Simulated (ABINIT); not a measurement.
# SnS (Pnma): G0W0 with and without spin-orbit coupling

Is the spin-orbit change of the gap of SnS (Pnma) the same in DFT and in GW?

Main program and level: ABINIT 10.8.3; PBE and many-body steps on it, plane waves.

**Experimental background.**

- Gap 1.3 eV: optical gap for polarisation along zigzag (a) direction, approximate; spectroscopic ellipsometry; 300 K; bulk crystal (single crystal, temperature-gradient growth) (“Anisotropic Behavior of Excitons in Single Crystal alpha-SnS”, 2020, arxiv:2007.03449).

- Gap 1.07 eV: experimental band gap of bulk SnS, quoted; ceramic (bulk SnS from earlier work) (quoted in “Enhanced Thermoelectric Performance of Tin(II) Sulfide Thin Films Prepared by Aerosol Assisted Chemical Vapor Deposition”, 2023, pmc:10131136).

- Gap 1.09 eV: fundamental indirect gap at room temperature; optical absorption; 300 K; bulk crystal (exfoliated Bridgman single crystal) (“Linear dichroism of the optical properties of SnS and SnSe van der Waals crystals”, 2024, arxiv:2409.17412).

- Gap 1.28 eV: direct optical gap for light polarized along zigzag (x), Gamma-X valley, Tauc plot; polarized reflection/transmission, direct Tauc plot; 300 K; bulk crystal (“Accessing valley degree of freedom in bulk Tin(II) sulfide at room temperature”, 2018, pmc:5899090).

- Gap 1.05 eV: indirect optical gap; diffuse reflectance UV-Vis spectroscopy; ceramic (sintered textured pellet) (“Topotactic anion-exchange in thermoelectric nanostructured layered tin chalcogenides with reduced selenium content”, 2018, pmc:5939836).

This is a selection; 5 further reports are not listed.

This is a report of a sequence of runs, with most program output left out.

### 1. Set-up

Symmetry: Pnma, No. 62, orthorhombic system. The conventional cell has a = 11.200 Å, b = 3.987 Å, c = 4.334 Å, α = 90.00°, β = 90.00°, γ = 90.00°. Nearest to Sn lie 3 S at 2.63 to 2.67 Å. Nearest to S lie 3 Sn at 2.63 to 2.67 Å. Farther neighbours and most contacts between anions are not listed.

The cell and positions come from the Crystallography Open Database and are kept as given unless a step says otherwise.

### 2. Empty states on the mesh, 1×4×4 mesh, 105 bands

This step: ABINIT 10.8.3; DFT, PBE, plane waves, norm-conserving pseudopotentials.

The sums over transitions need many empty states on a uniform mesh; this step solves for them.

File run.abi:

```
acell 3*1.0 Angstrom
rprim 
  11.200000000000 0.000000000000 0.000000000000
  0.000000000000 3.987000000000 0.000000000000
  0.000000000000 0.000000000000 4.334000000000
ntypat 2
znucl 50 16
natom 8
typat 1 1 1 1 2 2 2 2
xred 
  0.119400000000 0.250000000000 0.119800000000
  0.380600000000 0.750000000000 0.619800000000
  0.619400000000 0.250000000000 0.380200000000
  0.880600000000 0.750000000000 0.880200000000
  0.850800000000 0.250000000000 0.479300000000
  0.649200000000 0.750000000000 0.979300000000
  0.350800000000 0.250000000000 0.020700000000
  0.149200000000 0.750000000000 0.520700000000
pp_dirpath "pseudos"
pseudos "Sn.upf, S.upf"
ecut 38
ngkpt 1 4 4
nshiftk 1
shiftk 0 0 0
kptopt 1
chksymbreak 0
iscf -2
irdden 1
istwfk *1
nband 105
nbdbuf 8
tolwfr 1e-09
nstep 60
prtvol 0
indata_prefix "in"
outdata_prefix "out"
tmpdata_prefix "tmp"
```

On the command line:

```
OMP_NUM_THREADS=1 mpirun -n 4 abinit run.abi > log
```

Wall time 2.2 min (4 MPI ranks of Arm Neoverse V2, shared host); peak memory 0.61 GiB; 8.8 min of CPU time.

This step gave:

| Quantity | Value |
| --- | --- |
| gap | 1.028 eV |
| k of the valence top | 0, 0, 0.5 |
| k of the conduction bottom | 0, 0, 0 |
| least direct gap | 1.417 eV |
| k points computed | 9 |
| lowest point of the top converged band, above the valence top | 15.24 eV |

On this mesh the gap is 1.028 eV.

The density comes from a self-consistent run that is not shown.

### 3. Screening, 1×4×4 mesh, 97 bands, screening to 81.6 eV

The RPA dielectric matrix is built and inverted for each q.

This step: RPA screening on PBE, plane waves, norm-conserving pseudopotentials.

Edit run.abi of step 2 so:

```diff
@@ -26,10 +26,11 @@
 chksymbreak 0
-iscf -2
-irdden 1
 istwfk *1
-nband 105
-nbdbuf 8
-tolwfr 1e-09
-nstep 60
-prtvol 0
+occopt 1
+irdwfk 1
+optdriver 3
+nband 97
+ecuteps 3
+inclvkb 0
+awtr 1
+symchi 1
 indata_prefix "in"
```

Elapsed: 65 s, on 4 MPI ranks; peak memory 3.5 GiB.

This step gave:

| Item | Value |
| --- | --- |
| ε∞ with local fields, on this mesh, along the program's q direction | 14.27 |
| the same without local fields | 16.39 |
| plasma frequency | 28.25 eV |
| plane waves in the screening matrix | 319 |

Local fields lower ε∞ by 13 %. On a Γ-centred mesh this coarse the value itself is usually too large, while a short band sum pulls it down.

### 4. Scalar-relativistic

The self-energy is evaluated for the states that the input lists, and the levels follow from it, in one-shot runs by the linearised quasiparticle equation.

This step: G0W0 on PBE, plane waves, norm-conserving pseudopotentials.

Edit run.abi of step 3 so:

```diff
@@ -29,8 +29,19 @@
 irdwfk 1
-optdriver 3
+optdriver 4
 nband 97
+gwcalctyp 0
+ecutsigx 38
+symsigma 1
+nkptgw 3
+kptgw 
+  0.0000000000 0.0000000000 0.5000000000
+  0.0000000000 0.0000000000 0.0000000000
+  0.0000000000 0.2500000000 0.0000000000
+bdgw 
+  55 58
+  55 58
+  55 58
 ecuteps 3
-inclvkb 0
-awtr 1
-symchi 1
+irdscr 1
+ppmodel 1
 indata_prefix "in"
```

It took 25 s on 4 MPI ranks; peak memory 4 GiB.

This step gave:

| Property | Result |
| --- | --- |
| G0W0 gap on the points computed | 1.321 eV |
| starting gap on the mesh | 1.028 eV |
| k of the valence top | 0, 0, 0.5 |
| k of the conduction bottom | 0, 0, 0 |
| Z at the valence top | 0.792 |
| Z at the conduction bottom | 0.806 |
| least direct G0W0 gap on the computed points | 1.671 eV |

The gap on the mesh goes from 1.03 eV to 1.32 eV, a correction of +0.29 eV.

### 5. Empty states on the mesh, 1×4×4 mesh, 212 bands

This step: DFT, PBE with spin-orbit coupling, plane waves, norm-conserving pseudopotentials.

Edit run.abi of step 4 so:

```diff
@@ -21,2 +21,3 @@
 ecut 38
+nspinor 2
 ngkpt 1 4 4
@@ -26,22 +27,10 @@
 chksymbreak 0
+iscf -2
+irdden 1
 istwfk *1
-occopt 1
-irdwfk 1
-optdriver 4
-nband 97
-gwcalctyp 0
-ecutsigx 38
-symsigma 1
-nkptgw 3
-kptgw 
-  0.0000000000 0.0000000000 0.5000000000
-  0.0000000000 0.0000000000 0.0000000000
-  0.0000000000 0.2500000000 0.0000000000
-bdgw 
-  55 58
-  55 58
-  55 58
-ecuteps 3
-irdscr 1
-ppmodel 1
+nband 212
+nbdbuf 18
+tolwfr 1e-09
+nstep 60
+prtvol 0
 indata_prefix "in"
```

Elapsed: 15 min, on 4 MPI ranks; peak memory 1.4 GiB; 62 min of CPU time.

Numbers from this step:

| Quantity | Value |
| --- | --- |
| gap | 1.004 eV |
| k of the valence top | 0, 0, 0.5 |
| k of the conduction bottom | 0, 0, 0 |
| least direct gap | 1.355 eV |
| k points computed | 9 |
| lowest point of the top converged band, above the valence top | 15.24 eV |

On this mesh the gap is 1.004 eV.

The density comes from a self-consistent run that is not shown, made with spin-orbit coupling and fully relativistic files.

### 6. Screening, 1×4×4 mesh, 194 bands, screening to 81.6 eV

This step: RPA screening on PBE with spin-orbit coupling, plane waves, norm-conserving pseudopotentials.

Edit run.abi of step 5 so:

```diff
@@ -27,10 +27,11 @@
 chksymbreak 0
-iscf -2
-irdden 1
 istwfk *1
-nband 212
-nbdbuf 18
-tolwfr 1e-09
-nstep 60
-prtvol 0
+occopt 1
+irdwfk 1
+optdriver 3
+nband 194
+ecuteps 3
+inclvkb 0
+awtr 1
+symchi 1
 indata_prefix "in"
@@ -38 +39,2 @@
 tmpdata_prefix "tmp"
+gwmem 10
```

Elapsed: 16 min, on 4 MPI ranks; peak memory 2.6 GiB.

Numbers from this step:

```yaml
eps_infinity_with_local_fields_on_this_mesh_along_the_program_s_q_direction: 14.51
the_same_without_local_fields: 16.66
plasma_frequency: 28.25 eV
plane_waves_in_the_screening_matrix: 319
```

### 7. With spin-orbit coupling

This step: G0W0 on PBE with spin-orbit coupling, plane waves, norm-conserving pseudopotentials.

Edit run.abi of step 6 so:

```diff
@@ -30,8 +30,19 @@
 irdwfk 1
-optdriver 3
+optdriver 4
 nband 194
+gwcalctyp 0
+ecutsigx 38
+symsigma 0
+nkptgw 3
+kptgw 
+  0.0000000000 0.0000000000 0.5000000000
+  0.0000000000 0.0000000000 0.0000000000
+  0.0000000000 0.2500000000 0.0000000000
+bdgw 
+  109 116
+  109 116
+  109 116
 ecuteps 3
-inclvkb 0
-awtr 1
-symchi 1
+irdscr 1
+ppmodel 1
 indata_prefix "in"
```

It took 5.4 min on 4 MPI ranks; peak memory 2 GiB; 21 min of CPU time.

This step gave:

```yaml
g0w0_gap_on_the_points_computed: 1.294 eV
starting_gap_on_the_mesh: 1.004 eV
k_of_the_valence_top: 0, 0, 0.5
k_of_the_conduction_bottom: 0, 0, 0
z_at_the_valence_top: 0.792
z_at_the_conduction_bottom: 0.805
least_direct_g0w0_gap_on_the_computed_points: 1.634 eV
```

Against G0W0 in ABINIT (1×4×4 mesh, 97 bands, screening to 81.6 eV, Godby-Needs plasmon pole), the gap moves by −0.027 eV.

### 8. The runs together

Times are wall times on 4 MPI ranks of Arm Neoverse V2, shared host, good to a factor of about two. A run's time includes the screening step that it read.

```csv
run,mesh,bands,screening cutoff (eV),DFT gap (eV),gap on the mesh (eV),direct (eV),ε∞ used,time
scalar-relativistic,1×4×4,97,81.6,1.028,1.321,1.671,14.27,91 s
with spin-orbit coupling,1×4×4,194,81.6,1.004,1.294,1.634,14.51,22 min
```

### 9. What came out

- scalar-relativistic: 1.321 eV
- with spin-orbit coupling: 1.294 eV
- known limits: not at the basis limit; screening head approximate; no spin-orbit coupling in some runs; coarse k mesh

With spin-orbit coupling: −0.027 eV against scalar-relativistic, −0.024 eV of it in the start. Against experiment, by with spin-orbit coupling: the direct gap of 1.63 eV lies +0.33 eV from the measured 1.3 eV (direct, 300 K, 2020); the gap of 1.29 eV lies +0.22 eV from the measured 1.07 eV (kind not stated, quoted 2023); the gap of 1.29 eV lies +0.20 eV from the measured 1.09 eV (indirect, 300 K, 2024); the direct gap of 1.63 eV lies +0.35 eV from the measured 1.28 eV (direct, 300 K, 2018); the gap of 1.29 eV lies +0.24 eV from the measured 1.05 eV (indirect, 2018). An exciton line or allowed optical edge lies below the quasiparticle gap by the binding energy; a forbidden edge can push the onset above it. These are gaps on the mesh, at modest bands and cutoff. The calculation has static nuclei and no excitons; a measured gap holds zero-point and thermal motion, which mostly lowers it. Bands and cutoff are finite, so the gap is not at the basis limit. The miss can reach some tenths of an eV and take either sign; the mesh is an error of its own. In the G0W0 runs levels were corrected at 3 k points alone, so a gap called «on the mesh» is the least over those, and an edge elsewhere would be missed. The 1×4×4 mesh is coarse for this cell, which bears on the long-range parts of exchange and screening. The long-wavelength limit of the screening leaves out the non-local commutator, which shifts ε∞.

[Paths, hosts, dates, memory and timing lines, banners, echoed tables and standing remarks are left out of the program output.]

[Logs are printed without paths, hosts, clocks, repeated set-up lines and the standing remarks that a program may print on its own settings, such as how far it seeks lower states.]

[Runs of the session that timed out or met a known fault of the program may be left out.]

[Hosts, paths, dates, database ids (printed as entryN), source tags and the programs' standing remarks are cut or masked in the printed files.]

[G0W0 gaps are taken among the corrected bands and points alone; a level outside them can change the order at an edge.]

[Where the unnamed code stands beside ABINIT at settings called matched, ABINIT's density can come from a denser mesh and the files from another edition; pairs whose starting gaps differed by over 0.03 eV were left out, so agreement reads better than it is.]
